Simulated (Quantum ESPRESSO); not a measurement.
# Magnetic state of CrSe2 from several starts

Does CrSe2 prefer parallel or opposed moments, or none?

Calculated with Quantum ESPRESSO 7.5; PBEsol; plane waves with GBRV 1.5 PBEsol potentials, no spin-orbit coupling.

## Step 1: Starting point

The structure is trigonal, space group P-3m1 (No. 164). The conventional cell has a = 3.528 Å, b = 3.528 Å, c = 5.773 Å, α = 90.00°, β = 90.00°, γ = 120.00°. Nearest to Cr lie 6 Se at 2.49 Å. Nearest to Se lie 3 Cr at 2.49 Å. Farther neighbours and most contacts between anions are not listed.

The cell comes from Materials Project 2023-11-01, a database of computed structures, and need not be the stable phase.

## Step 2: Run 1 (ferro +)

The signs are those of the starting moments on the seeded atoms, the atoms that are given a moment.

pw.in

```
&CONTROL
  calculation = 'scf'
  prefix = 'pwscf'
  outdir = './tmp'
  pseudo_dir = './pseudo'
  disk_io = 'nowf'
/
&SYSTEM
  ibrav = 0
  celldm(1) = 8
  nat = 3
  ntyp = 2
  ecutwfc = 40
  ecutrho = 280
  nbnd = 22
  occupations = 'smearing'
  smearing = 'fd'
  degauss = 0.00367493
  nspin = 2
  starting_magnetization(1) = 0.2143
  starting_magnetization(2) = 0
/
&ELECTRONS
  conv_thr = 6d-09
  electron_maxstep = 150
  mixing_beta = 0.3
/
ATOMIC_SPECIES
Cr     51.9961 cr_pbesol_v1.5.uspp.F.UPF
Se     78.9710 se_pbesol_v1.uspp.F.UPF
CELL_PARAMETERS alat
   0.8333847648077    0.0000000000000    0.0000000000000
  -0.4166923824039    0.7217323774408    0.0000000000000
   0.0000000000000    0.0000000000000    1.3636799600999
ATOMIC_POSITIONS crystal
Cr      0.0000000000    0.0000000000    0.0000000000
Se      0.6666666700    0.3333333300    0.7528510100
Se      0.3333333300    0.6666666700    0.2471489900
K_POINTS automatic
6 6 6 0 0 0
```

The run is started by

```
$ OMP_NUM_THREADS=1 mpirun -n 4 pw.x -nk 4 -in pw.in > pw.out
```

Log:

```text
Program PWSCF v.7.5 starts

     Message from routine setup:
     using ibrav=0 with symmetry is DISCOURAGED, use correct ibrav instead

     K-points division:     npool     =       4
     Subspace diagonalization in iterative solution of the eigenvalue problem:

     G-vector sticks info
     --------------------
     sticks:   dense  smooth     PW     G-vecs:    dense   smooth      PW
     Sum         847     499    151                33233    14401    2491

     Using Slab Decomposition

     bravais-lattice index     =            0
     lattice parameter (alat)  =       8.0000  a.u.
     unit-cell volume          =     419.9564 (a.u.)^3
     number of atoms/cell      =            3
     number of atomic types    =            2
     number of electrons       =        26.00
     number of Kohn-Sham states=           22
     kinetic-energy cutoff     =      40.0000  Ry
     charge density cutoff     =     280.0000  Ry
     scf convergence threshold =      6.0E-09
     mixing beta               =       0.3000
     number of iterations used =            8  plain     mixing
     Exchange-correlation= SLA  PW   PSX  PSC
                           (   1   4  10   8   0   0   0)

     celldm(1)=   8.000000  celldm(2)=   0.000000  celldm(3)=   0.000000
     celldm(4)=   0.000000  celldm(5)=   0.000000  celldm(6)=   0.000000

     crystal axes: (cart. coord. in units of alat)
               a(1) = (   0.833385   0.000000   0.000000 )
               a(2) = (  -0.416692   0.721732   0.000000 )
               a(3) = (   0.000000   0.000000   1.363680 )

     reciprocal axes: (cart. coord. in units 2 pi/alat)
               b(1) = (  1.199926  0.692778 -0.000000 )
               b(2) = (  0.000000  1.385555  0.000000 )
               b(3) = (  0.000000 -0.000000  0.733310 )

     PseudoPot. # 1 for Cr read from file:
     cr_pbesol_v1.5.uspp.F.UPF
     Pseudo is Ultrasoft + core correction, Zval = 14.0
     Generated by new atomic code, or converted to UPF format
     Using radial grid of  857 points,  6 beta functions with:
                l(1) =   0
                l(2) =   0
                l(3) =   1
                l(4) =   1
                l(5) =   2
                l(6) =   2
     Q(r) pseudized with  8 coefficients,  rinner =    0.950   0.950   0.950
                                                       0.950   0.950

     PseudoPot. # 2 for Se read from file:
     se_pbesol_v1.uspp.F.UPF
     Pseudo is Ultrasoft + core correction, Zval =  6.0
     Generated by new atomic code, or converted to UPF format
     Using radial grid of  877 points,  6 beta functions with:
                l(1) =   0
                l(2) =   0
                l(3) =   1
                l(4) =   1
                l(5) =   2
                l(6) =   2
     Q(r) pseudized with  8 coefficients,  rinner =    1.300   1.300   1.300
                                                       1.300   1.300

     atomic species   valence    mass     pseudopotential
     Cr               14.00    51.99610     Cr( 1.00)
     Se                6.00    78.97100     Se( 1.00)

     Starting magnetic structure
     atomic species   magnetization
     Cr              0.214
     Se              0.000

     12 Sym. Ops., with inversion, found

   Cartesian axes

     site n.     atom                  positions (alat units)
         1        Cr     tau(   1) = (   0.0000000   0.0000000   0.0000000  )
         2        Se     tau(   2) = (   0.4166924   0.2405775   1.0266478  )
         3        Se     tau(   3) = (  -0.0000000   0.4811549   0.3370321  )

     number of k points=    34  Fermi-Dirac smearing, width (Ry)=  0.0037
                       cart. coord. in units 2pi/alat
        k(    1) = (   0.0000000   0.0000000   0.0000000), wk =   0.0046296
        k(    2) = (   0.0000000   0.0000000   0.1222183), wk =   0.0092593
        k(    3) = (   0.0000000   0.0000000   0.2444366), wk =   0.0092593
        k(    4) = (   0.0000000   0.0000000  -0.3666549), wk =   0.0046296
        k(    5) = (   0.0000000   0.2309259   0.0000000), wk =   0.0277778
        [... 29 further k-points ...]

     Dense  grid:    33233 G-vectors     FFT dimensions: (  36,  36,  60)

     Smooth grid:    14401 G-vectors     FFT dimensions: (  27,  27,  45)

     Check: negative core charge=   -0.000002
     Generating pointlists ...
     new r_m :   0.2423 (alat units)  1.9386 (a.u.) for type    1
     new r_m :   0.2423 (alat units)  1.9386 (a.u.) for type    2

     Initial potential from superposition of free atoms

     starting charge      24.9999, renormalised to      26.0000

     negative rho (up, down):  9.869E-04 6.358E-04
     Starting wfcs are   18 randomized atomic wfcs +    4 random wfcs

     Self-consistent Calculation

     iteration #  1     ecut=    40.00 Ry     beta= 0.30
     Davidson diagonalization with overlap
     ethr =  1.00E-02,  avg # of iterations =  5.3

     negative rho (up, down):  8.225E-04 1.019E-03

     total energy              =    -261.86022941 Ry
     estimated scf accuracy    <       0.85313547 Ry

     total magnetization       =     2.00 Bohr mag/cell
     absolute magnetization    =     2.42 Bohr mag/cell

     iteration #  2     ecut=    40.00 Ry     beta= 0.30
     Davidson diagonalization with overlap
     ethr =  3.28E-03,  avg # of iterations =  2.1

     negative rho (up, down):  6.255E-04 1.018E-03

     total energy              =    -261.80744001 Ry
     estimated scf accuracy    <       2.75436818 Ry

     total magnetization       =     2.32 Bohr mag/cell
     absolute magnetization    =     2.59 Bohr mag/cell

     iteration #  3     ecut=    40.00 Ry     beta= 0.30
     Davidson diagonalization with overlap
     ethr =  3.28E-03,  avg # of iterations =  1.1

     negative rho (up, down):  2.896E-04 1.323E-03

     total energy              =    -262.07953198 Ry
     estimated scf accuracy    <       0.08744150 Ry

     total magnetization       =     2.17 Bohr mag/cell
     absolute magnetization    =     2.85 Bohr mag/cell

     [... further iterations left out ...]

     iteration #  9     ecut=    40.00 Ry     beta= 0.30
     Davidson diagonalization with overlap
     ethr =  2.35E-08,  avg # of iterations =  1.5

     negative rho (up, down):  0.000E+00 1.787E-03

     total energy              =    -262.09320171 Ry
     estimated scf accuracy    <       0.00000116 Ry

     total magnetization       =     2.23 Bohr mag/cell
     absolute magnetization    =     3.14 Bohr mag/cell

     iteration # 10     ecut=    40.00 Ry     beta= 0.30
     Davidson diagonalization with overlap
     ethr =  4.46E-09,  avg # of iterations =  2.6

     negative rho (up, down):  0.000E+00 1.787E-03

     total energy              =    -262.09320246 Ry
     estimated scf accuracy    <       0.00000015 Ry

     total magnetization       =     2.23 Bohr mag/cell
     absolute magnetization    =     3.15 Bohr mag/cell

     iteration # 11     ecut=    40.00 Ry     beta= 0.30
     Davidson diagonalization with overlap
     ethr =  5.91E-10,  avg # of iterations =  3.3

     negative rho (up, down):  0.000E+00 1.788E-03

     total energy              =    -262.09320267 Ry
     estimated scf accuracy    <       0.00000001 Ry

     total magnetization       =     2.23 Bohr mag/cell
     absolute magnetization    =     3.15 Bohr mag/cell

     iteration # 12     ecut=    40.00 Ry     beta= 0.30
     Davidson diagonalization with overlap
     ethr =  3.99E-11,  avg # of iterations =  4.1

     negative rho (up, down):  0.000E+00 1.788E-03

     Magnetic moment per site  (integrated on atomic sphere of radius R)
     atom   1 (R=0.242)  charge= 12.0890  magn=  2.4264
     atom   2 (R=0.242)  charge=  3.6644  magn= -0.1659
     atom   3 (R=0.242)  charge=  3.6644  magn= -0.1659

     End of self-consistent calculation

     [... lines left out ...]
     the Fermi energy is     7.7428 ev

!    total energy              =    -262.09320278 Ry
     estimated scf accuracy    <          3.0E-09 Ry
     smearing contrib. (-TS)   =      -0.00113624 Ry
     internal energy E=F+TS    =    -262.09206653 Ry

     The total energy is F=E-TS. E is the sum of the following terms:
     one-electron contribution =    -141.57019415 Ry
     hartree contribution      =      80.04874097 Ry
     xc contribution           =     -81.06237945 Ry
     ewald contribution        =    -119.50823391 Ry

     total magnetization       =     2.23 Bohr mag/cell
     absolute magnetization    =     3.15 Bohr mag/cell

     convergence has been achieved in  12 iterations

=------------------------------------------------------------------------------=
   JOB DONE.
=------------------------------------------------------------------------------=
```

Wall time 17 s (4 MPI ranks of Intel Xeon Platinum 8488C (Sapphire Rapids), shared host); peak memory 0.43 GiB; 68 s of CPU time.

Spin moment in the atom's sphere by atom:

| atom | spin moment in the atom's sphere (μB) |
| --- | --- |
| Cr1 | 2.43 |
| Se2 | -0.17 |
| Se3 | -0.17 |

This step gave:

```
smearing term TS       : 0.01546 eV
magnetization          : 2.231 μB
absolute magnetization : 3.148 μB
final state            : ferromagnetic
```

## Step 3: Run 2 (antiferro q=(0,1/2,1/2) +−)

The cell is doubled to 6 atoms to hold this order. The wavevector q is in fractions of the reciprocal vectors of the crystal's primitive cell, as the cells of these inputs are built from it; moments change sign between cells as cos(2π q·R).

pw.in

```
&CONTROL
  calculation = 'scf'
  prefix = 'pwscf'
  outdir = './tmp'
  pseudo_dir = './pseudo'
  disk_io = 'nowf'
/
&SYSTEM
  ibrav = 0
  celldm(1) = 8
  nat = 6
  ntyp = 3
  ecutwfc = 40
  ecutrho = 280
  nbnd = 36
  occupations = 'smearing'
  smearing = 'fd'
  degauss = 0.00367493
  nspin = 2
  starting_magnetization(1) = 0.2143
  starting_magnetization(2) = -0.2143
  starting_magnetization(3) = 0
/
&ELECTRONS
  conv_thr = 1.2d-08
  electron_maxstep = 150
  mixing_beta = 0.3
/
ATOMIC_SPECIES
Cr1    51.9961 cr_pbesol_v1.5.uspp.F.UPF
Cr2    51.9961 cr_pbesol_v1.5.uspp.F.UPF
Se     78.9710 se_pbesol_v1.uspp.F.UPF
CELL_PARAMETERS alat
   0.8333847648077    0.0000000000000    0.0000000000000
  -0.8333847648077    1.4434647548815    0.0000000000000
  -0.4166923824039    0.7217323774408    1.3636799600999
ATOMIC_POSITIONS crystal
Cr1     0.0000000000    0.0000000000    0.0000000000
Cr2     0.0000000000    0.5000000000    0.0000000000
Se      0.6666666700    0.7902411600    0.7528510100
Se      0.6666666700    0.2902411600    0.7528510100
Se      0.3333333300    0.2097588400    0.2471489900
Se      0.3333333300    0.7097588400    0.2471489900
K_POINTS automatic
6 3 6 0 0 0
```

Log:

```text
[banner, memory and clock lines left out]
Program PWSCF v.7.5 starts

     Message from routine setup:
     using ibrav=0 with symmetry is DISCOURAGED, use correct ibrav instead

     bravais-lattice index     =            0
     lattice parameter (alat)  =       8.0000  a.u.
     unit-cell volume          =     839.9127 (a.u.)^3
     number of atoms/cell      =            6
     number of atomic types    =            3
     number of electrons       =        52.00
     number of Kohn-Sham states=           36
     kinetic-energy cutoff     =      40.0000  Ry
     charge density cutoff     =     280.0000  Ry
     scf convergence threshold =      1.2E-08
     mixing beta               =       0.3000
     number of iterations used =            8  plain     mixing
     Exchange-correlation= SLA  PW   PSX  PSC
                           (   1   4  10   8   0   0   0)

     celldm(1)=   8.000000  celldm(2)=   0.000000  celldm(3)=   0.000000
     celldm(4)=   0.000000  celldm(5)=   0.000000  celldm(6)=   0.000000

     crystal axes: (cart. coord. in units of alat)
               a(1) = (   0.833385   0.000000   0.000000 )
               a(2) = (  -0.833385   1.443465   0.000000 )
               a(3) = (  -0.416692   0.721732   1.363680 )

     reciprocal axes: (cart. coord. in units 2 pi/alat)
               b(1) = (  1.199926  0.692778  0.000000 )
               b(2) = (  0.000000  0.692778 -0.366655 )
               b(3) = (  0.000000 -0.000000  0.733310 )

     PseudoPot. # 1 for Cr read from file:
     cr_pbesol_v1.5.uspp.F.UPF
     Pseudo is Ultrasoft + core correction, Zval = 14.0

     PseudoPot. # 2 for Cr read from file:
     cr_pbesol_v1.5.uspp.F.UPF
     Pseudo is Ultrasoft + core correction, Zval = 14.0

     PseudoPot. # 3 for Se read from file:
     se_pbesol_v1.uspp.F.UPF
     Pseudo is Ultrasoft + core correction, Zval =  6.0

     atomic species   valence    mass     pseudopotential
     Cr1              14.00    51.99610     Cr( 1.00)
     Cr2              14.00    51.99610     Cr( 1.00)
     Se                6.00    78.97100     Se( 1.00)

     Starting magnetic structure
     atomic species   magnetization
     Cr1             0.214
     Cr2            -0.214
     Se              0.000

      4 Sym. Ops., with inversion, found

   Cartesian axes

     site n.     atom                  positions (alat units)
         1        Cr1    tau(   1) = (   0.0000000   0.0000000   0.0000000  )
         2        Cr2    tau(   2) = (  -0.4166924   0.7217324   0.0000000  )
         3        Se     tau(   3) = (  -0.4166924   1.6840422   1.0266478  )
         4        Se     tau(   4) = (   0.0000000   0.9623098   1.0266478  )
         5        Se     tau(   5) = (  -0.0000000   0.4811549   0.3370321  )
         6        Se     tau(   6) = (  -0.4166924   1.2028873   0.3370321  )

     number of k points=    34  Fermi-Dirac smearing, width (Ry)=  0.0037
                       cart. coord. in units 2pi/alat
        k(    1) = (   0.0000000   0.0000000   0.0000000), wk =   0.0092593
        k(    2) = (   0.0000000   0.0000000   0.1222183), wk =   0.0185185
        k(    3) = (   0.0000000   0.0000000   0.2444366), wk =   0.0185185
        k(    4) = (   0.0000000   0.0000000  -0.3666549), wk =   0.0092593
        k(    5) = (   0.0000000   0.2309259  -0.1222183), wk =   0.0185185
        [... 29 further k-points ...]

     Dense  grid:    66513 G-vectors     FFT dimensions: (  36,  72,  72)

     Smooth grid:    28705 G-vectors     FFT dimensions: (  27,  54,  54)

     Check: negative core charge=   -0.000002
     Generating pointlists ...
     new r_m :   0.2423 (alat units)  1.9386 (a.u.) for type    1
     new r_m :   0.2423 (alat units)  1.9386 (a.u.) for type    2
     new r_m :   0.2423 (alat units)  1.9386 (a.u.) for type    3

     Initial potential from superposition of free atoms

     starting charge      49.9997, renormalised to      52.0000

     negative rho (up, down):  1.352E-03 1.352E-03
     Starting wfcs are   36 randomized atomic wfcs

     Self-consistent Calculation

     iteration #  1     ecut=    40.00 Ry     beta= 0.30
     Davidson diagonalization with overlap
     ethr =  1.00E-02,  avg # of iterations =  4.4

     negative rho (up, down):  1.522E-03 1.522E-03

     total energy              =    -523.73615267 Ry
     estimated scf accuracy    <       1.63630448 Ry

     total magnetization       =     0.00 Bohr mag/cell
     absolute magnetization    =     4.43 Bohr mag/cell

     iteration #  2     ecut=    40.00 Ry     beta= 0.30
     Davidson diagonalization with overlap
     ethr =  3.15E-03,  avg # of iterations =  2.3

     negative rho (up, down):  1.363E-03 1.363E-03

     total energy              =    -523.60596764 Ry
     estimated scf accuracy    <       5.64354545 Ry

     total magnetization       =     0.00 Bohr mag/cell
     absolute magnetization    =     5.01 Bohr mag/cell

     [... further iterations left out ...]

     iteration # 13     ecut=    40.00 Ry     beta= 0.30
     Davidson diagonalization with overlap
     ethr =  5.92E-10,  avg # of iterations =  2.0

     negative rho (up, down):  1.461E-03 1.461E-03

     total energy              =    -524.17629602 Ry
     estimated scf accuracy    <       0.00000003 Ry

     total magnetization       =     0.00 Bohr mag/cell
     absolute magnetization    =     5.52 Bohr mag/cell

     iteration # 14     ecut=    40.00 Ry     beta= 0.30
     Davidson diagonalization with overlap
     ethr =  5.75E-11,  avg # of iterations =  3.5

     negative rho (up, down):  1.462E-03 1.462E-03

     Magnetic moment per site  (integrated on atomic sphere of radius R)
     atom   1 (R=0.242)  charge= 12.0891  magn=  2.3181
     atom   2 (R=0.242)  charge= 12.0891  magn= -2.3181
     atom   3 (R=0.242)  charge=  3.6612  magn=  0.0157
     atom   4 (R=0.242)  charge=  3.6612  magn= -0.0157
     atom   5 (R=0.242)  charge=  3.6612  magn=  0.0157
     atom   6 (R=0.242)  charge=  3.6612  magn= -0.0157

     End of self-consistent calculation

     [... lines left out ...]
     the Fermi energy is     7.7767 ev

!    total energy              =    -524.17629612 Ry
     estimated scf accuracy    <          5.8E-09 Ry
     smearing contrib. (-TS)   =      -0.00261907 Ry
     internal energy E=F+TS    =    -524.17367705 Ry

     The total energy is F=E-TS. E is the sum of the following terms:
     one-electron contribution =    -283.12281433 Ry
     hartree contribution      =     160.06191275 Ry
     xc contribution           =    -162.09630766 Ry
     ewald contribution        =    -239.01646782 Ry

     total magnetization       =     0.00 Bohr mag/cell
     absolute magnetization    =     5.52 Bohr mag/cell

     convergence has been achieved in  14 iterations
```

Run time: 71 s. Hardware: 4 MPI ranks; peak memory 0.75 GiB.

Spin moment in the atom's sphere by atom:

```
atom  spin moment in the atom's sphere (μB)
 Cr1                                   2.32
 Cr2                                  -2.32
 Se3                                   0.02
 Se4                                  -0.02
 Se5                                   0.02
 Se6                                  -0.02
```

This step gave:

```yaml
smearing_term_ts: 0.03563 eV
magnetization: 0 μB
absolute_magnetization: 5.52 μB
final_state: antiferromagnetic
```

[end of part 1 of 2]

[Logs and program files are shortened in this print: banners, set-up blocks, solver, clock and traceback lines can be left out without a mark of their own.]

[Logs are printed without paths, hosts, clocks, repeated set-up lines and the standing remarks that a program may print on its own settings, such as how far it seeks lower states.]

[Hosts, paths, dates, database ids (printed as entryN), source tags and the programs' standing remarks are cut or masked in the printed files.]

[Where a cell is said to come from a database of computed structures, the database is the Materials Project.]
